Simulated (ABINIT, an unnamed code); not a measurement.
Two runs on TlBr (Pm-3m).

```xyz
2
Lattice="3.9800 0.0000 0.0000 0.0000 3.9800 0.0000 0.0000 0.0000 3.9800" Properties=species:S:1:pos:R:3 pbc="T T T"
Tl    0.0000    0.0000    0.0000
Br    1.9900    1.9900    1.9900
```

The cell and positions come from the Crystallography Open Database and are kept as given unless a step says otherwise. Spin-orbit coupling is left out unless a run names it.

The first (ABINIT, G0W0 on PBE, norm-conserving files, 4×4×4 mesh, 353 bands, screening to 247.6 eV, Godby-Needs plasmon pole) moved the gap on the mesh from 1.86 eV to 3.54 eV.

**Question.** What gap does the second give (unnamed code, G0W0 on PBE, norm-conserving files, 4×4×4 mesh, 353 bands, screening to 247.62 eV, Godby-Needs plasmon pole)?

3.51 eV, that is −0.03 eV from the first. The unnamed code solves the quasiparticle equation, where the first program linearises it; linearised, the unnamed code gives 3.531 eV. The starting gaps are 1.862 eV and 1.856 eV, so the corrections differ by −0.024 eV. No run here separates the causes.

In the G0W0 run levels were corrected at 2 k points alone, so a gap called «on the mesh» is the least over those, and an edge elsewhere would be missed.

The 4×4×4 mesh is coarse for this cell (its supercell is 16 Å along the shortest edge). The RPA ε∞ on it, from the PBE start, is 6.56; such meshes misread the long-range screening, most where the gap is narrow.

Measured cost of this study's runs, whether or not they are used above (PBE, TlBr, 2 atoms), on shared hosts:

| program | run | k-mesh | cutoff | bands | empty bands | screening cutoff | frequencies | hardware | wall time |
| --- | --- | --- | --- | --- | --- | --- | --- | --- | --- |
| unnamed code | G0W0 | 4×4×4 | 925.2 eV | – | 334 | 247.6 eV | plasmon pole | 8 threads of AMD EPYC 9R45 (Zen 5) | 14 s |

Each time is that of one step. Some steps read the files of earlier runs, which need not all be listed here.

[Paths, hosts, dates, memory and timing lines, banners, echoed tables and standing remarks are left out of the program output.]

[Logs are printed without paths, hosts, clocks, repeated set-up lines and the standing remarks that a program may print on its own settings, such as how far it seeks lower states.]

[Runs of the session that timed out or met a known fault of the program may be left out.]

[Hosts, paths, dates, database ids (printed as entryN), source tags and the programs' standing remarks are cut or masked in the printed files.]

[G0W0 gaps are taken among the corrected bands and points alone; a level outside them can change the order at an edge.]

[Where the unnamed code stands beside ABINIT at settings called matched, ABINIT's density can come from a denser mesh and the files from another edition; pairs whose starting gaps differed by over 0.03 eV were left out, so agreement reads better than it is.]
